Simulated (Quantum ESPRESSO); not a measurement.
# Simulated XPS, UPS and emission spectra of H6C2SO2, part 5 of 8

Wanted: projected DOS of H6C2SO2, weighted into photoemission and X-ray emission spectra, at several levels of theory.

Quantum ESPRESSO 7.5; DFT, PBE, plane waves, ultrasoft GBRV pseudopotentials, scalar-relativistic (the session's first sound run).

So far. Step 2 (The base run: self-consistent run): At this level the gap is 6.40 eV on the k-mesh of the self-consistent run, which can miss the band edges. Step 5 (The base run: bands): At this level the gap is 6.40 eV on the path.

## 6. With PBEsol: self-consistent run

This step: DFT, PBEsol, plane waves, ultrasoft GBRV pseudopotentials, scalar-relativistic (Quantum ESPRESSO 7.5).

The run is repeated with PBEsol on the same cell, to see how much the levels hang on the functional.

Contents of scf.in:

```
&control
  calculation = 'scf'
  prefix = 'pes'
  outdir = './tmp'
  pseudo_dir = './pp'
  tprnfor = .true.
  tstress = .true.
/
&system
  ibrav = 0
  nat = 22
  ntyp = 4
  ecutwfc = 40.0
  ecutrho = 200.0
  occupations = 'smearing'
  nbnd = 72
  smearing = 'fd'
  degauss = 0.00147
/
&electrons
  conv_thr = 1.3e-07
  mixing_beta = 0.5
  electron_maxstep = 120
/
ATOMIC_SPECIES
S 32.0600 s_pbesol_v1.4.uspp.F.UPF
O 15.9990 o_pbesol_v1.2.uspp.F.UPF
C 12.0110 c_pbesol_v1.2.uspp.F.UPF
H 1.0080 h_pbesol_v1.4.uspp.F.UPF
CELL_PARAMETERS angstrom
 3.564495000 -3.965970000 0.000000000
 3.564495000 3.965970000 0.000000000
 0.000000000 0.000000000 7.176580000
ATOMIC_POSITIONS crystal
S 0.144300000 0.855700000 0.750000000
S 0.855700000 0.144300000 0.250000000
O 0.778520000 0.877100000 0.250000000
O 0.221480000 0.122900000 0.750000000
O 0.877100000 0.778520000 0.750000000
O 0.122900000 0.221480000 0.250000000
C 0.718640000 0.281360000 0.057210000
C 0.281360000 0.718640000 0.557210000
C 0.281360000 0.718640000 0.942790000
C 0.718640000 0.281360000 0.442790000
H 0.486390000 0.765130000 0.936680000
H 0.513610000 0.234870000 0.436680000
H 0.765130000 0.486390000 0.063320000
H 0.234870000 0.513610000 0.563320000
H 0.513610000 0.234870000 0.063320000
H 0.486390000 0.765130000 0.563320000
H 0.234870000 0.513610000 0.936680000
H 0.765130000 0.486390000 0.436680000
H 0.795770000 0.204230000 0.933250000
H 0.204230000 0.795770000 0.433250000
H 0.204230000 0.795770000 0.066750000
H 0.795770000 0.204230000 0.566750000
K_POINTS automatic
4 4 4 0 0 0
```

The run is started by

```sh
$ OMP_NUM_THREADS=1 mpirun -n 4 pw.x -nk 4 -in scf.in > scf.out
```

What it wrote:

```text
[banner, memory and clock lines left out]
Program PWSCF v.7.5 starts

          URL

     Message from routine setup:
     using ibrav=0 with symmetry is DISCOURAGED, use correct ibrav instead

     G-vector sticks info

     bravais-lattice index     =            0
     lattice parameter (alat)  =      10.0768  a.u.
     unit-cell volume          =    1369.2778 (a.u.)^3
     number of atoms/cell      =           22
     number of atomic types    =            4
     number of electrons       =        64.00
     number of Kohn-Sham states=           72
     kinetic-energy cutoff     =      40.0000  Ry
     charge density cutoff     =     200.0000  Ry
     scf convergence threshold =      1.3E-07
     mixing beta               =       0.5000
     number of iterations used =            8  plain     mixing
     Exchange-correlation= SLA  PW   PSX  PSC
                           (   1   4  10   8   0   0   0)

     celldm(1)=  10.076785  celldm(2)=   0.000000  celldm(3)=   0.000000
     celldm(4)=   0.000000  celldm(5)=   0.000000  celldm(6)=   0.000000

     crystal axes: (cart. coord. in units of alat)
               a(1) = (   0.668459  -0.743749   0.000000 )
               a(2) = (   0.668459   0.743749   0.000000 )
               a(3) = (   0.000000   0.000000   1.345843 )

     reciprocal axes: (cart. coord. in units 2 pi/alat)
               b(1) = (  0.747989 -0.672270  0.000000 )
               b(2) = (  0.747989  0.672270 -0.000000 )
               b(3) = ( -0.000000  0.000000  0.743029 )

     PseudoPot. # 1 for S  read from file:
     ./pp/s_pbesol_v1.4.uspp.F.UPF
     Pseudo is Ultrasoft + core correction, Zval =  6.0
     Generated by new atomic code, or converted to UPF format
     Using radial grid of  907 points,  6 beta functions with:
                l(1) =   0
                l(2) =   0
                l(3) =   1
                l(4) =   1
                l(5) =   2
                l(6) =   2
     Q(r) pseudized with  8 coefficients,  rinner =    1.300   1.300   1.300
                                                       1.300   1.300

     PseudoPot. # 2 for O  read from file:
     ./pp/o_pbesol_v1.2.uspp.F.UPF
     Pseudo is Ultrasoft + core correction, Zval =  6.0
     Generated by new atomic code, or converted to UPF format
     Using radial grid of  737 points,  5 beta functions with:
                l(1) =   0
                l(2) =   0
                l(3) =   1
                l(4) =   1
                l(5) =   2
     Q(r) pseudized with  8 coefficients,  rinner =    0.900   0.900   0.900
                                                       0.900   0.900

     PseudoPot. # 3 for C  read from file:
     ./pp/c_pbesol_v1.2.uspp.F.UPF
     Pseudo is Ultrasoft + core correction, Zval =  4.0
     Generated by new atomic code, or converted to UPF format
     Using radial grid of  721 points,  4 beta functions with:
                l(1) =   0
                l(2) =   0
                l(3) =   1
                l(4) =   1
     Q(r) pseudized with  8 coefficients,  rinner =    1.100   1.100   1.100

     PseudoPot. # 4 for H  read from file:
     ./pp/h_pbesol_v1.4.uspp.F.UPF
     Pseudo is Ultrasoft, Zval =  1.0
     Generated by new atomic code, or converted to UPF format
     Using radial grid of  615 points,  2 beta functions with:
                l(1) =   0
                l(2) =   0
     Q(r) pseudized with  8 coefficients,  rinner =    0.700

     atomic species   valence    mass     pseudopotential
     S                 6.00    32.06000     S ( 1.00)
     O                 6.00    15.99900     O ( 1.00)
     C                 4.00    12.01100     C ( 1.00)
     H                 1.00     1.00800     H ( 1.00)

      8 Sym. Ops., with inversion, found ( 4 have fractional translation)

   Cartesian axes

     site n.     atom                  positions (alat units)
         1        S      tau(   1) = (   0.6684592   0.5291029   1.0093823  )
         2        S      tau(   2) = (   0.6684592  -0.5291029   0.3364608  )
         3        O      tau(   3) = (   1.1067144   0.0733188   0.3364608  )
         4        O      tau(   4) = (   0.2302040  -0.0733188   1.0093823  )
         5        O      tau(   5) = (   1.1067144  -0.0733188   1.0093823  )
         6        O      tau(   6) = (   0.2302040   0.0733188   0.3364608  )
         7        C      tau(   7) = (   0.6684592  -0.3252265   0.0769957  )
         8        C      tau(   8) = (   0.6684592   0.3252265   0.7499172  )
         9        C      tau(   9) = (   0.6684592   0.3252265   1.2688473  )
        10        C      tau(  10) = (   0.6684592  -0.3252265   0.5959258  )
        11        H      tau(  11) = (   0.8365900   0.2073126   1.2606242  )
        12        H      tau(  12) = (   0.5003283  -0.2073126   0.5877027  )
        13        H      tau(  13) = (   0.8365900  -0.2073126   0.0852188  )
        14        H      tau(  14) = (   0.5003283   0.2073126   0.7581403  )
        15        H      tau(  15) = (   0.5003283  -0.2073126   0.0852188  )
        16        H      tau(  16) = (   0.8365900   0.2073126   0.7581403  )
        17        H      tau(  17) = (   0.5003283   0.2073126   1.2606242  )
        18        H      tau(  18) = (   0.8365900  -0.2073126   0.5877027  )
        19        H      tau(  19) = (   0.6684592  -0.4399572   1.2560080  )
        20        H      tau(  20) = (   0.6684592   0.4399572   0.5830865  )
        21        H      tau(  21) = (   0.6684592   0.4399572   0.0898350  )
        22        H      tau(  22) = (   0.6684592  -0.4399572   0.7627565  )

     number of k points=    21  Fermi-Dirac smearing, width (Ry)=  0.0015
                       cart. coord. in units 2pi/alat
        k(    1) = (   0.0000000   0.0000000   0.0000000), wk =   0.0312500
        k(    2) = (   0.0000000   0.0000000   0.1857572), wk =   0.0625000
        k(    3) = (   0.0000000   0.0000000  -0.3715144), wk =   0.0312500
        k(    4) = (   0.1869972   0.1680675   0.0000000), wk =   0.1250000
        k(    5) = (   0.1869972   0.1680675   0.1857572), wk =   0.2500000
        k(    6) = (   0.1869972   0.1680675  -0.3715144), wk =   0.1250000
        k(    7) = (  -0.3739944  -0.3361350   0.0000000), wk =   0.0625000
        k(    8) = (  -0.3739944  -0.3361350   0.1857572), wk =   0.1250000
        k(    9) = (  -0.3739944  -0.3361350  -0.3715144), wk =   0.0625000
        k(   10) = (   0.3739944   0.0000000   0.0000000), wk =   0.0625000
        k(   11) = (   0.3739944   0.0000000   0.1857572), wk =   0.1250000
        k(   12) = (   0.3739944   0.0000000  -0.3715144), wk =   0.0625000
[...]
iteration #  3     ecut=    40.00 Ry     beta= 0.50
     Davidson diagonalization with overlap
     ethr =  7.21E-04,  avg # of iterations =  2.2

     total energy              =    -236.77535726 Ry
     estimated scf accuracy    <       0.06195134 Ry

     iteration #  4     ecut=    40.00 Ry     beta= 0.50
     Davidson diagonalization with overlap
     ethr =  9.68E-05,  avg # of iterations =  8.9

     total energy              =    -236.78196336 Ry
     estimated scf accuracy    <       0.01048724 Ry

     iteration #  5     ecut=    40.00 Ry     beta= 0.50
     Davidson diagonalization with overlap
     ethr =  1.64E-05,  avg # of iterations =  4.6

     total energy              =    -236.78310705 Ry
     estimated scf accuracy    <       0.00018259 Ry

     iteration #  6     ecut=    40.00 Ry     beta= 0.50
     Davidson diagonalization with overlap
     ethr =  2.85E-07,  avg # of iterations =  6.6

     total energy              =    -236.78316267 Ry
     estimated scf accuracy    <       0.00002462 Ry

     iteration #  7     ecut=    40.00 Ry     beta= 0.50
     Davidson diagonalization with overlap
     ethr =  3.85E-08,  avg # of iterations =  2.0

     total energy              =    -236.78316695 Ry
     estimated scf accuracy    <       0.00000166 Ry

     iteration #  8     ecut=    40.00 Ry     beta= 0.50
     Davidson diagonalization with overlap
     ethr =  2.59E-09,  avg # of iterations =  2.0

     End of self-consistent calculation

          k = 0.0000 0.0000 0.0000 (  5853 PWs)   bands (ev):

   -21.3380 -21.2877 -18.4055 -18.3849 -12.8829 -12.8452 -11.6181 -11.1458
    -8.3757  -7.5494  -5.5581  -5.5194  -5.4764  -5.4021  -5.3761  -5.3020
    -3.8443  -3.8060  -3.5384  -3.2409  -3.1148  -3.0637  -2.8546  -2.6175
    -1.6909  -1.6663  -1.3028  -1.0380  -0.9500  -0.8468  -0.4555  -0.0919
     6.1884   6.7169   6.7188   6.9392   8.1779   8.3039   8.6036   8.6481
     8.9013   9.0191   9.3519   9.5247   9.7294  10.0683  10.7256  11.2170
    11.6637  12.1675  12.1944  12.8069  12.8868  12.9017  13.0446  13.1659
    13.2129  13.4548  14.1913  14.5441  14.7850  15.3411  16.3497  16.4720
    16.4967  16.5017  16.8806  17.1318  17.1962  17.7246  17.9380  18.4431

          k = 0.0000 0.0000 0.1858 (  5855 PWs)   bands (ev):

   -21.3307 -21.2951 -18.4025 -18.3879 -12.8744 -12.8472 -11.5687 -11.2393
    -8.2328  -7.6535  -5.6359  -5.4864  -5.4635  -5.3926  -5.3372  -5.2213
    -3.7855  -3.7583  -3.5363  -3.4220  -3.1955  -3.0112  -2.9433  -2.6553
    -1.6058  -1.5794  -1.3333  -1.1027  -0.9263  -0.7461  -0.4988  -0.2620
     6.3912   6.8902   6.8979   7.4068   7.9534   8.2728   8.3189   8.8105
     8.8720   9.1058   9.5330   9.6339   9.8255  10.2038  10.4515  11.1294
    11.5813  11.6591  11.7040  12.1346  12.2033  12.6902  12.7127  13.1793
[...]
k = 0.0000 0.0000-0.3715 (  5852 PWs)   bands (ev):

[...]
k = 0.1870 0.1681 0.0000 (  5838 PWs)   bands (ev):

[...]
k = 0.1870 0.1681 0.1858 (  5852 PWs)   bands (ev):

[...]
k = 0.1870 0.1681-0.3715 (  5854 PWs)   bands (ev):

[...]
k =-0.3740-0.3361 0.0000 (  5856 PWs)   bands (ev):

[...]
k =-0.3740-0.3361 0.1858 (  5858 PWs)   bands (ev):

[...]
k =-0.3740-0.3361-0.3715 (  5832 PWs)   bands (ev):

[...]
k = 0.3740 0.0000 0.0000 (  5830 PWs)   bands (ev):

[...]
k = 0.3740 0.0000 0.1858 (  5836 PWs)   bands (ev):

[...]
k = 0.3740 0.0000-0.3715 (  5842 PWs)   bands (ev):

[...]
k =-0.1870-0.5042 0.0000 (  5865 PWs)   bands (ev):

[...]
k =-0.1870-0.5042 0.1858 (  5861 PWs)   bands (ev):

[...]
k =-0.1870-0.5042-0.3715 (  5842 PWs)   bands (ev):

[...]
k = 0.0000-0.3361 0.0000 (  5849 PWs)   bands (ev):

[...]
k = 0.0000-0.3361 0.1858 (  5851 PWs)   bands (ev):

[...]
k = 0.0000-0.3361-0.3715 (  5866 PWs)   bands (ev):

[...]
k =-0.7480 0.0000 0.0000 (  5882 PWs)   bands (ev):

[...]
k =-0.7480 0.0000 0.1858 (  5840 PWs)   bands (ev):

[...]
k =-0.7480 0.0000-0.3715 (  5824 PWs)   bands (ev):

[...]
-7.5137  -7.5137  -5.7818  -5.7818  -5.1874  -5.1874  -4.6376  -4.6376
    -4.4274  -4.4274  -3.8755  -3.8755  -3.2938  -3.2938  -3.1462  -3.1462
    -1.6259  -1.6259  -0.9575  -0.9575  -0.5012  -0.5012  -0.2998  -0.2998
     7.5957   7.5957   7.8988   7.8988   8.0865   8.0865   8.0888   8.0888
     9.1752   9.1752   9.7318   9.7318   9.9840   9.9840  10.2386  10.2386
    10.5658  10.5658  11.2949  11.2949  11.9101  11.9101  11.9382  11.9382
    13.9768  13.9768  14.6218  14.6218  14.8813  14.8813  15.9732  15.9732
    17.6744  17.6744  18.5150  18.5150  18.9323  18.9323  19.0100  19.0101

     the Fermi energy is     4.2041 ev

!    total energy              =    -236.78316733 Ry
     estimated scf accuracy    <       0.00000010 Ry
     smearing contrib. (-TS)   =       0.00000000 Ry
     internal energy E=F+TS    =    -236.78316733 Ry

     The total energy is F=E-TS. E is the sum of the following terms:
     one-electron contribution =    -143.37614398 Ry
     hartree contribution      =      95.59984553 Ry
     xc contribution           =     -68.92100122 Ry
     ewald contribution        =    -120.08586766 Ry

     convergence has been achieved in   8 iterations

     Forces acting on atoms (cartesian axes, Ry/au):

     atom    1 type  1   force =    -0.00000000   -0.05093482    0.00000000
     atom    2 type  1   force =     0.00000000    0.05093482   -0.00000000
     atom    3 type  2   force =    -0.04142550   -0.02688845   -0.00000000
     atom    4 type  2   force =     0.04142550    0.02688845   -0.00000000
     atom    5 type  2   force =    -0.04142550    0.02688845   -0.00000000
     atom    6 type  2   force =     0.04142550   -0.02688845   -0.00000000
     atom    7 type  3   force =     0.00000000    0.01181941    0.02548036
     atom    8 type  3   force =     0.00000000   -0.01181941    0.02548036
     atom    9 type  3   force =    -0.00000000   -0.01181941   -0.02548036
     atom   10 type  3   force =    -0.00000000    0.01181941   -0.02548036
     atom   11 type  4   force =     0.00986741   -0.00425926   -0.00096495
     atom   12 type  4   force =    -0.00986741    0.00425926   -0.00096495
     atom   13 type  4   force =     0.00986741    0.00425926    0.00096495
     atom   14 type  4   force =    -0.00986741   -0.00425926    0.00096495
     atom   15 type  4   force =    -0.00986741    0.00425926    0.00096495
     atom   16 type  4   force =     0.00986741   -0.00425926    0.00096495
     atom   17 type  4   force =    -0.00986741   -0.00425926   -0.00096495
     atom   18 type  4   force =     0.00986741    0.00425926   -0.00096495
     atom   19 type  4   force =     0.00000000   -0.01967982   -0.02647837
     atom   20 type  4   force =    -0.00000000    0.01967982   -0.02647837
     atom   21 type  4   force =     0.00000000    0.01967982    0.02647837
     atom   22 type  4   force =    -0.00000000   -0.01967982    0.02647837

     Total force =     0.152924     Total SCF correction =     0.000308

     Computing stress (Cartesian axis) and pressure

          total   stress  (Ry/bohr**3)                   (kbar)     P=       38.39
   0.00039759   0.00000000   0.00000000           58.49        0.00        0.00
  -0.00000000   0.00022968   0.00000000           -0.00       33.79        0.00
   0.00000000   0.00000000   0.00015567            0.00        0.00       22.90

     XML data file, charge density, pseudopotentials, collected wavefunctions

                                        0.00s GPU  (     256 calls)
```

Wall time 44 s (4 MPI ranks of Arm Neoverse V2, shared host).

Numbers from this step:

```
free energy       : -3221.5991 eV
Fermi energy      : 4.204 eV
pressure          : 3.839 GPa
gap on the k-mesh : 6.280 eV
```

At this level the gap is 6.28 eV on the k-mesh of the self-consistent run, which can miss the band edges.

(Part 5 of 8 ends here.)

[Logs are printed without paths, hosts, clocks, repeated set-up lines and the standing remarks that a program may print on its own settings, such as how far it seeks lower states.]

[Hosts, paths, dates, database ids (printed as entryN), source tags and the programs' standing remarks are cut or masked in the printed files.]

[Maps of the electrostatic potential energy from the unnamed code leave out the sawtooth potential of an applied field or a dipole correction, so their vacuum need not be flat; work functions include it.]

[Peak lists hold at most the 14 tallest peaks of each spectrum; further lines can be left out.]
